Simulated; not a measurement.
# Magnetic state of Li2CuO2 from several starts

Does Li2CuO2 prefer parallel or opposed moments?

Calculated with an electronic-structure code; PBEsol with U = 7.8 eV on Cu d; plane-wave spin-polarised DFT, collinear, default PAW files, self-consistent single point.

Most raw output is cut from this account.

### Step 1. Set-up

The structure is monoclinic, space group C2/m (No. 12). Conventional cell: a = 6.503 Å, b = 2.869 Å, c = 5.295 Å, α = 90.00°, β = 103.22°, γ = 90.00°. Li has 4 O at 1.98 to 2.02 Å nearest. Cu has 4 O at 1.99 Å nearest. Nearest to O lie 4 Li at 1.98 to 2.02 Å and 2 Cu at 1.99 Å. Farther neighbours and most contacts between anions are not listed.

### Step 2. Run 1 (ferro +)

The first start has every moment pointing the same way.

The input, input.yaml:

```yaml
crystal:
  lattice:
    - [3.251525, -1.434435, 0.0]
    - [3.251525, 1.434435, 0.0]
    - [-1.210571, 0.0, 5.154454]
  atoms:
    - { symbol: Li, position: [0.172008, 0.172008, 0.646616] }
    - { symbol: Li, position: [0.827992, 0.827992, 0.353384] }
    - { symbol: Cu, position: [0.5, 0.5, 0.0], spin: 1.0 }
    - { symbol: O, position: [0.105455, 0.105455, 0.25683] }
    - { symbol: O, position: [0.894545, 0.894545, 0.74317] }
magnetization:
  spin_polarized: true
kpoints:
  mp_grid: { grid: [12, 12, 6] }
hamiltonian:
  xc: pbesol
  hubbard:
    sites: [{ species: Cu, l: d, u_eff: 7.8 }]
    projectors: ortho-atomic
scf:
  occupations: { method: fermi_dirac, width: 0.05 }
checkpoint:
  write: ground.run
  compress: false
  write_wavefunctions: false
  write_every: 100000
```

Run with:

```console
> dft run input.yaml --threads 4 --pin off --max-ram 8192MiB --backend cpu --events-out ev --progress --plain --runs-dir out
```

Wall time 20 s (4 threads of Arm Neoverse V1, shared host); peak memory 0.72 GiB.

Site moment by atom:

```
atom  site moment (μB)
 Li1             0.004
 Li2             0.004
 Cu3             0.585
  O4             0.188
  O5             0.188
```

The run ends ferromagnetic, with moments up to 0.585 μB.

### Step 3. Run 2 (antiferro q=(0,1/2,1/2) +−)

Wavevectors q are in fractions of the reciprocal vectors of the first cell as typed.

Opposed moments come next.

To compare like with like, the orbital state of the lowest run so far is carried over.

This order needs a doubled cell of 10 atoms.

The input, input.yaml:

```yaml
crystal:
  lattice:
    - [3.251525, -1.434435, 0.0]
    - [6.50305, 2.86887, 0.0]
    - [2.040954, 1.434435, 5.154454]
  atoms:
    - { symbol: Li, position: [0.172008, 0.762696, 0.646616] }
    - { symbol: Li, position: [0.172008, 0.262696, 0.646616] }
    - { symbol: Li, position: [0.827992, 0.237304, 0.353384] }
    - { symbol: Li, position: [0.827992, 0.737304, 0.353384] }
    - { symbol: Cu, position: [0.5, 0.25, 0.0], spin: 1.0 }
    - { symbol: Cu, position: [0.5, 0.75, 0.0], spin: -1.0 }
    - { symbol: O, position: [0.105455, 0.9243125, 0.25683] }
    - { symbol: O, position: [0.105455, 0.4243125, 0.25683] }
    - { symbol: O, position: [0.894545, 0.0756875, 0.74317] }
    - { symbol: O, position: [0.894545, 0.5756875, 0.74317] }
magnetization:
  spin_polarized: true
kpoints:
  mp_grid: { grid: [11, 6, 6] }
hamiltonian:
  xc: pbesol
  hubbard:
    occupation_matrices:
      a2_more:
        matrix:
          - [0.9966, 0.0018, 0.0, 0.0037, 0.0]
          - [0.0018, 0.9956, 0.0, -0.0048, 0.0]
          - [0.0, 0.0, 0.9954, 0.0, 0.001]
          - [0.0037, -0.0048, 0.0, 0.9882, 0.0]
          - [0.0, 0.0, 0.001, 0.0, 0.9976]
      a2_less:
        matrix:
          - [0.9964, 0.0021, 0.0, 0.0042, 0.0]
          - [0.0021, 0.9953, 0.0, -0.0055, 0.0]
          - [0.0, 0.0, 0.5031, 0.0, 0.1415]
          - [0.0042, -0.0055, 0.0, 0.9869, 0.0]
          - [0.0, 0.0, 0.1415, 0.0, 0.9575]
    sites:
      - { site: 4, l: d, u_eff: 7.8, starting_ns: [{ spin: up, occupation_matrix: a2_more }, { spin: down, occupation_matrix: a2_less }] }
      - { site: 5, l: d, u_eff: 7.8, starting_ns: [{ spin: up, occupation_matrix: a2_less }, { spin: down, occupation_matrix: a2_more }] }
    projectors: ortho-atomic
scf:
  occupations: { method: fermi_dirac, width: 0.05 }
  lower_state_search: "off"
checkpoint:
  write: ground.run
  compress: false
  write_wavefunctions: false
  write_every: 100000
output:
  write_density: true
  write_potential: true
  elf: true
  volumetric_format: npy
```

Elapsed: 25 s, on 4 threads; peak memory 1.5 GiB; 97 s of CPU time.

Site moment by atom:

```
atom  site moment (μB)
 Li1             0.004
 Li2            -0.004
 Li3            -0.004
 Li4             0.004
 Cu5             0.590
 Cu6            -0.590
  O7             0.002
  O8            -0.002
  O9            -0.002
 O10             0.002
```

The run ends antiferromagnetic, with moments up to 0.590 μB, 2.14 meV an atom above the first run in free energy.

### Step 4. Order 3, typed as antiferro q=(1/2,1/2,0) +−

A self-consistent run from these starting moments shows which magnetic state they lead to.

To compare like with like, the orbital state of the lowest run so far is carried over.

This order needs a doubled cell of 10 atoms.

This run holds the same structure in another cell (a 3.554 → 7.108 Å, b 7.108 → 6.503 Å, c 5.726 → 5.295 Å, α 64.7 → 103.2°, β 77.0 → 102.1°, γ 47.6 → 23.8°).

input.yaml, the sections that differ from step 3:

```yaml
crystal:
  lattice:
    - [6.50305, -2.86887, 0.0]
    - [6.50305, 0.0, 0.0]
    - [-1.210571, 0.0, 5.154454]
  atoms:
    - { symbol: Li, position: [0.0, 0.172008, 0.646616] }
    - { symbol: Li, position: [0.5, 0.172008, 0.646616] }
    - { symbol: Li, position: [0.0, 0.827992, 0.353384] }
    - { symbol: Li, position: [0.5, 0.827992, 0.353384] }
    - { symbol: Cu, position: [0.0, 0.5, 0.0], spin: 1.0 }
    - { symbol: Cu, position: [0.5, 0.5, 0.0], spin: -1.0 }
    - { symbol: O, position: [0.0, 0.105455, 0.25683] }
    - { symbol: O, position: [0.5, 0.105455, 0.25683] }
    - { symbol: O, position: [0.0, 0.894545, 0.74317] }
    - { symbol: O, position: [0.5, 0.894545, 0.74317] }
kpoints:
  mp_grid: { grid: [6, 12, 6] }
# magnetization, hamiltonian, scf, checkpoint: as in step 3
# output: removed
```

It took 13 s on 4 threads; peak memory 1.1 GiB.

Site moment by atom:

```
atom  site moment (μB)
 Li1             0.001
 Li2            -0.001
 Li3             0.001
 Li4            -0.001
 Cu5             0.581
 Cu6            -0.581
  O7            -0.186
  O8             0.186
  O9            -0.186
 O10             0.186
```

The run ends antiferromagnetic, with moments up to 0.581 μB, 1.12 meV an atom below the first run in free energy.

### Step 5. Start 4: antiferro q=(0,0,1/2) +−

To compare like with like, the orbital state of the lowest run so far is carried over.

This order needs a doubled cell of 10 atoms.

This run holds the same structure in another cell (a 7.108 → 3.554 Å, b 6.503 → 3.554 Å, c 5.295 → 10.589 Å, α 103.2 → 102.1°, γ 23.8 → 47.6°).

The input, input.yaml:

```yaml
crystal:
  lattice:
    - [3.251525, -1.434435, 0.0]
    - [3.251525, 1.434435, 0.0]
    - [-2.421142, 0.0, 10.308908]
  atoms:
    - { symbol: Li, position: [0.172008, 0.172008, 0.323308] }
    - { symbol: Li, position: [0.172008, 0.172008, 0.823308] }
    - { symbol: Li, position: [0.827992, 0.827992, 0.176692] }
    - { symbol: Li, position: [0.827992, 0.827992, 0.676692] }
    - { symbol: Cu, position: [0.5, 0.5, 0.0], spin: 1.0 }
    - { symbol: Cu, position: [0.5, 0.5, 0.5], spin: -1.0 }
    - { symbol: O, position: [0.105455, 0.105455, 0.128415] }
    - { symbol: O, position: [0.105455, 0.105455, 0.628415] }
    - { symbol: O, position: [0.894545, 0.894545, 0.371585] }
    - { symbol: O, position: [0.894545, 0.894545, 0.871585] }
magnetization:
  spin_polarized: true
kpoints:
  mp_grid: { grid: [12, 12, 3] }
hamiltonian:
  xc: pbesol
  hubbard:
    occupation_matrices:
      a2_more:
        matrix:
          - [0.9966, 0.0018, 0.0, 0.0037, 0.0]
          - [0.0018, 0.9957, 0.0, -0.0048, 0.0]
          - [0.0, 0.0, 0.995, 0.0, 0.001]
          - [0.0037, -0.0048, 0.0, 0.9883, 0.0]
          - [0.0, 0.0, 0.001, 0.0, 0.9976]
      a2_less:
        matrix:
          - [0.9964, 0.0021, 0.0, 0.0043, 0.0]
          - [0.0021, 0.9952, 0.0, -0.0056, 0.0]
          - [0.0, 0.0, 0.5065, 0.0, 0.1402]
          - [0.0043, -0.0056, 0.0, 0.9867, 0.0]
          - [0.0, 0.0, 0.1402, 0.0, 0.958]
    sites:
      - { site: 4, l: d, u_eff: 7.8, starting_ns: [{ spin: up, occupation_matrix: a2_more }, { spin: down, occupation_matrix: a2_less }] }
      - { site: 5, l: d, u_eff: 7.8, starting_ns: [{ spin: up, occupation_matrix: a2_less }, { spin: down, occupation_matrix: a2_more }] }
    projectors: ortho-atomic
scf:
  occupations: { method: fermi_dirac, width: 0.05 }
  lower_state_search: "off"
checkpoint:
  write: ground.run
  compress: false
  write_wavefunctions: false
  write_every: 100000
```

Elapsed: 13 s, on 4 threads; peak memory 1 GiB; 49 s of CPU time.

The run ends antiferromagnetic, with moments up to 0.579 μB, 1.25 meV an atom below the first run in free energy.

### Step 6. Start 5: antiferro q=(0,1/2,0) +−

The shells start from the occupation matrices of the lowest run so far, in the hope that the orders share one orbital state.

This order needs a doubled cell of 10 atoms.

This run holds the same structure in another cell (b 3.554 → 7.108 Å, c 10.589 → 5.295 Å).

The input, input.yaml:

```yaml
crystal:
  lattice:
    - [3.251525, -1.434435, 0.0]
    - [6.50305, 2.86887, 0.0]
    - [-1.210571, 0.0, 5.154454]
  atoms:
    - { symbol: Li, position: [0.172008, 0.086004, 0.646616] }
    - { symbol: Li, position: [0.172008, 0.586004, 0.646616] }
    - { symbol: Li, position: [0.827992, 0.413996, 0.353384] }
    - { symbol: Li, position: [0.827992, 0.913996, 0.353384] }
    - { symbol: Cu, position: [0.5, 0.25, 0.0], spin: 1.0 }
    - { symbol: Cu, position: [0.5, 0.75, 0.0], spin: -1.0 }
    - { symbol: O, position: [0.105455, 0.0527275, 0.25683] }
    - { symbol: O, position: [0.105455, 0.5527275, 0.25683] }
    - { symbol: O, position: [0.894545, 0.4472725, 0.74317] }
    - { symbol: O, position: [0.894545, 0.9472725, 0.74317] }
magnetization:
  spin_polarized: true
kpoints:
  mp_grid: { grid: [12, 6, 6] }
hamiltonian:
  xc: pbesol
  hubbard:
    occupation_matrices:
      a2_more:
        matrix:
          - [0.9966, 0.0018, 0.0, 0.0037, 0.0]
          - [0.0018, 0.9956, 0.0, -0.0048, 0.0]
          - [0.0, 0.0, 0.995, 0.0, 0.0011]
          - [0.0037, -0.0048, 0.0, 0.9881, 0.0]
          - [0.0, 0.0, 0.0011, 0.0, 0.9976]
      a2_less:
        matrix:
          - [0.9964, 0.0021, 0.0, 0.0042, 0.0]
          - [0.0021, 0.9953, 0.0, -0.0055, 0.0]
          - [0.0, 0.0, 0.5071, 0.0, 0.1403]
          - [0.0042, -0.0055, 0.0, 0.9868, 0.0]
          - [0.0, 0.0, 0.1403, 0.0, 0.9579]
    sites:
      - { site: 4, l: d, u_eff: 7.8, starting_ns: [{ spin: up, occupation_matrix: a2_more }, { spin: down, occupation_matrix: a2_less }] }
      - { site: 5, l: d, u_eff: 7.8, starting_ns: [{ spin: up, occupation_matrix: a2_less }, { spin: down, occupation_matrix: a2_more }] }
    projectors: ortho-atomic
scf:
  occupations: { method: fermi_dirac, width: 0.05 }
  lower_state_search: "off"
checkpoint:
  write: ground.run
  compress: false
  write_wavefunctions: false
  write_every: 100000
```

Wall time 22 s (4 threads); peak memory 1.6 GiB.

The run ends antiferromagnetic, with moments up to 0.592 μB, 2.45 meV an atom above the first run in free energy.

### Step 7. Start 6: antiferro q=(1/2,1/2,0) +−

An open shell under U can end in several orbital states, so this order is run again from the occupation matrices of the lowest run so far.

input.yaml, the sections that differ from step 6:

```yaml
crystal:
  lattice:
    - [6.50305, -2.86887, 0.0]
    - [6.50305, 0.0, 0.0]
    - [-1.210571, 0.0, 5.154454]
  atoms:
    - { symbol: Li, position: [0.0, 0.172008, 0.646616] }
    - { symbol: Li, position: [0.5, 0.172008, 0.646616] }
    - { symbol: Li, position: [0.0, 0.827992, 0.353384] }
    - { symbol: Li, position: [0.5, 0.827992, 0.353384] }
    - { symbol: Cu, position: [0.0, 0.5, 0.0], spin: 1.0 }
    - { symbol: Cu, position: [0.5, 0.5, 0.0], spin: -1.0 }
    - { symbol: O, position: [0.0, 0.105455, 0.25683] }
    - { symbol: O, position: [0.5, 0.105455, 0.25683] }
    - { symbol: O, position: [0.0, 0.894545, 0.74317] }
    - { symbol: O, position: [0.5, 0.894545, 0.74317] }
kpoints:
  mp_grid: { grid: [6, 12, 6] }
# magnetization, hamiltonian, scf, checkpoint: as in step 6
```

Wall time 11 s (4 threads); peak memory 1.1 GiB.

The run ends antiferromagnetic, with moments up to 0.581 μB, 1.12 meV an atom below the first run in free energy.

It ends on the same state as the earlier run of this order.

### Step 8. Run 7 (ferro +)

The same order again, its shells started from the orbital state of the lowest run.

The input, input.yaml:

```yaml
crystal:
  lattice:
    - [3.251525, -1.434435, 0.0]
    - [3.251525, 1.434435, 0.0]
    - [-1.210571, 0.0, 5.154454]
  atoms:
    - { symbol: Li, position: [0.172008, 0.172008, 0.646616] }
    - { symbol: Li, position: [0.827992, 0.827992, 0.353384] }
    - { symbol: Cu, position: [0.5, 0.5, 0.0], spin: 1.0 }
    - { symbol: O, position: [0.105455, 0.105455, 0.25683] }
    - { symbol: O, position: [0.894545, 0.894545, 0.74317] }
magnetization:
  spin_polarized: true
kpoints:
  mp_grid: { grid: [12, 12, 6] }
hamiltonian:
  xc: pbesol
  hubbard:
    occupation_matrices:
      a2_more:
        matrix:
          - [0.9966, 0.0018, 0.0, 0.0037, 0.0]
          - [0.0018, 0.9956, 0.0, -0.0048, 0.0]
          - [0.0, 0.0, 0.995, 0.0, 0.0011]
          - [0.0037, -0.0048, 0.0, 0.9881, 0.0]
          - [0.0, 0.0, 0.0011, 0.0, 0.9976]
      a2_less:
        matrix:
          - [0.9964, 0.0021, 0.0, 0.0042, 0.0]
          - [0.0021, 0.9953, 0.0, -0.0055, 0.0]
          - [0.0, 0.0, 0.5071, 0.0, 0.1403]
          - [0.0042, -0.0055, 0.0, 0.9868, 0.0]
          - [0.0, 0.0, 0.1403, 0.0, 0.9579]
    sites:
      - { site: 2, l: d, u_eff: 7.8, starting_ns: [{ spin: up, occupation_matrix: a2_more }, { spin: down, occupation_matrix: a2_less }] }
    projectors: ortho-atomic
scf:
  occupations: { method: fermi_dirac, width: 0.05 }
  lower_state_search: "off"
checkpoint:
  write: ground.run
  compress: false
  write_wavefunctions: false
  write_every: 100000
```

Run time: 12 s. Hardware: 4 threads; peak memory 0.72 GiB.

The run ends ferromagnetic, with moments up to 0.585 μB.

It ends on the same state as the earlier run of this order.

### Step 9. Start 8: antiferro q=(0,1/2,1/2) +−

An open shell under U can end in several orbital states, so this order is run again from the occupation matrices of the lowest run so far.

The input, input.yaml:

```yaml
crystal:
  lattice:
    - [3.251525, -1.434435, 0.0]
    - [6.50305, 2.86887, 0.0]
    - [2.040954, 1.434435, 5.154454]
  atoms:
    - { symbol: Li, position: [0.172008, 0.762696, 0.646616] }
    - { symbol: Li, position: [0.172008, 0.262696, 0.646616] }
    - { symbol: Li, position: [0.827992, 0.237304, 0.353384] }
    - { symbol: Li, position: [0.827992, 0.737304, 0.353384] }
    - { symbol: Cu, position: [0.5, 0.25, 0.0], spin: 1.0 }
    - { symbol: Cu, position: [0.5, 0.75, 0.0], spin: -1.0 }
    - { symbol: O, position: [0.105455, 0.9243125, 0.25683] }
    - { symbol: O, position: [0.105455, 0.4243125, 0.25683] }
    - { symbol: O, position: [0.894545, 0.0756875, 0.74317] }
    - { symbol: O, position: [0.894545, 0.5756875, 0.74317] }
magnetization:
  spin_polarized: true
kpoints:
  mp_grid: { grid: [11, 6, 6] }
hamiltonian:
  xc: pbesol
  hubbard:
    occupation_matrices:
      a2_more:
        matrix:
          - [0.9966, 0.0018, 0.0, 0.0037, 0.0]
          - [0.0018, 0.9956, 0.0, -0.0048, 0.0]
          - [0.0, 0.0, 0.995, 0.0, 0.0011]
          - [0.0037, -0.0048, 0.0, 0.9881, 0.0]
          - [0.0, 0.0, 0.0011, 0.0, 0.9976]
      a2_less:
        matrix:
          - [0.9964, 0.0021, 0.0, 0.0042, 0.0]
          - [0.0021, 0.9953, 0.0, -0.0055, 0.0]
          - [0.0, 0.0, 0.5071, 0.0, 0.1403]
          - [0.0042, -0.0055, 0.0, 0.9868, 0.0]
          - [0.0, 0.0, 0.1403, 0.0, 0.9579]
    sites:
      - { site: 4, l: d, u_eff: 7.8, starting_ns: [{ spin: up, occupation_matrix: a2_more }, { spin: down, occupation_matrix: a2_less }] }
      - { site: 5, l: d, u_eff: 7.8, starting_ns: [{ spin: up, occupation_matrix: a2_less }, { spin: down, occupation_matrix: a2_more }] }
    projectors: ortho-atomic
scf:
  occupations: { method: fermi_dirac, width: 0.05 }
  lower_state_search: "off"
checkpoint:
  write: ground.run
  compress: false
  write_wavefunctions: false
  write_every: 100000
```

Elapsed: 21 s, on 4 threads; peak memory 1.5 GiB.

The run ends antiferromagnetic, with moments up to 0.590 μB, 2.14 meV an atom above the first run in free energy.

It ends on the same state as the earlier run of this order.

### Step 10. Ranking

Lowest of the starts tried; no proof of the ground state. Ranking, by row:

```
               typed order        final state  order kept  energy over the lowest (meV an atom)  energy (meV a magnetic atom)  largest moment (μB)  net moment (μB a cell)  atoms
  antiferro q=(0,0,1/2) +-  antiferromagnetic         yes                                     0                             0                0.579                       0     10
antiferro q=(1/2,1/2,0) +-  antiferromagnetic         yes                                 0.124                         0.622                0.581                       0     10
                   ferro +      ferromagnetic         yes                                 1.249                         6.247                0.585                       1      5
antiferro q=(0,1/2,1/2) +-  antiferromagnetic         yes                                 3.385                         16.93                 0.59                       0     10
  antiferro q=(0,1/2,0) +-  antiferromagnetic         yes                                 3.699                          18.5                0.592                       0     10
```

### Step 11. Against a Heisenberg model

Couplings from a run on the lowest state (constrained moments), for some of the shells:

```
 pair  distance (Å)  mean J (meV)  range within the shell (meV)
Cu–Cu          2.87          3.98                             0
Cu–Cu          3.55       -0.0557                             0
Cu–Cu          5.29        -0.296                             0
Cu–Cu          5.39       -0.0123                             0
Cu–Cu          5.73       -0.0795                             0
Cu–Cu          5.74         -3.31                             0
Cu–Cu          6.02       0.00874                             0
Cu–Cu          6.50        8.0e-5                             0
Cu–Cu          7.02        -0.498                             0
```

With E = −Σ J e·e over ordered pairs, summed pair by pair out to 11.48 Å, the orders cost (meV a magnetic atom):

```
               typed order  self-consistent  from the couplings
  antiferro q=(0,0,1/2) +-              0.0                 0.0
antiferro q=(1/2,1/2,0) +-              0.6                 0.6
                   ferro +              6.2                 5.9
antiferro q=(0,1/2,1/2) +-             16.9                17.2
  antiferro q=(0,1/2,0) +-             18.5                18.5
```

### Step 12. Outcome

```json
{
  "lowest state found": "antiferromagnetic (typed antiferro q=(0,0,1/2) +−)",
  "largest site moment in that state": "0.579 μB",
  "net moment a cell in that state": "0 μB",
  "next state": "antiferromagnetic, 0.622 meV a magnetic atom higher"
}
```

**Reading.** Of the runs that finished, the antiferromagnetic state from the start «antiferro q=(0,0,1/2) +−» lies lowest, with moments up to 0.579 μB, 0.62 meV a magnetic atom below the next, another antiferromagnetic state. The two lowest states lie so close that the mesh, the functional or spin–orbit coupling could swap them. The moments on Cu change by no more than 3 % between the orders, so they keep their size. A coupling run on the lowest state with moments reads a negative rotation (-11 meV a cell at q = (0.36, -0.43, 0.00) of its cell, a point of a coarse mesh), so another order, collinear or not, may lie lower; for orders in the ranking the self-consistent energies outweigh this reading. The couplings rank the orders as the self-consistent runs do; the largest miss is 0.377 meV, on an order at 6.25 meV.

What this leaves open: The k meshes of the cells are not all equivalent, which blurs small differences. Only the starts of this study were tried; further patterns, canted and longer-period orders are not in the ranking. The cell is a computed entry of a database, at its computed volume; whether it is the phase that this substance takes at low temperature was not checked, so the results belong to this structure alone. The program's own search for lower states was off in the run that this rests on.

[Logs and program files are shortened in this print: banners, set-up blocks, solver, clock and traceback lines can be left out without a mark of their own.]

[Logs are printed without paths, hosts, clocks, repeated set-up lines and the standing remarks that a program may print on its own settings, such as how far it seeks lower states.]

[Hosts, paths, dates, database ids (printed as entryN), source tags and the programs' standing remarks are cut or masked in the printed files.]

[Where a cell is said to come from a database of computed structures, the database is the Materials Project.]
